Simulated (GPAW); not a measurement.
Planning a run of GPAW 26.7.0 on Si3NiP4 (I-42m). The input:

```python
import json
import numpy as np
from gpaw.mpi import world
from gpaw import GPAW

calc = GPAW('gs.gpw').fixed_density(kpts={'size': (6, 6, 6), 'gamma': True},
    nbands=173,
    convergence={'bands': 149},
    txt='nscf.txt')
calc.write('full.gpw', mode='all')
res = {}
kpts = calc.get_ibz_k_points()
res['kpts'] = kpts
res['eigenvalues'] = [calc.get_eigenvalues(kpt=k) for k in range(len(kpts))]
res['n_electrons'] = calc.get_number_of_electrons()

if world.rank == 0:
    with open('result.json', 'w') as f:
        json.dump(res, f, default=lambda x: x.tolist())
```

```sh
mpirun -n 4 gpaw python run.py
```

The stored states that it reads are on a 6×6×6 mesh. Symmetry: I-42m, No. 121, tetragonal system. The conventional cell has a = 5.160 Å, b = 5.160 Å, c = 10.350 Å, α = 90.00°, β = 90.00°, γ = 90.00°. Si has 4 P at 2.24 Å nearest. Nearest to Si lie 4 P at 2.28 Å. Nearest to Ni lie 4 P at 2.16 Å. Nearest to P lie 1 Ni at 2.16 Å and 3 Si at 2.24 to 2.28 Å. Farther neighbours are not listed.

**Question.** Estimate wall time and host memory on 4 MPI ranks of Arm Neoverse V2, shared host.

It took 3.5 min; on shared hardware allow 1.8 min to 7 min. Peak host memory was 1.6 GiB.

[Paths, hosts, dates, memory and timing lines, banners, echoed tables and standing remarks are left out of the program output.]

[Logs are printed without paths, hosts, clocks, repeated set-up lines and the standing remarks that a program may print on its own settings, such as how far it seeks lower states.]

[Runs of the session that timed out or met a known fault of the program may be left out.]

[Hosts, paths, dates, database ids (printed as entryN), source tags and the programs' standing remarks are cut or masked in the printed files.]
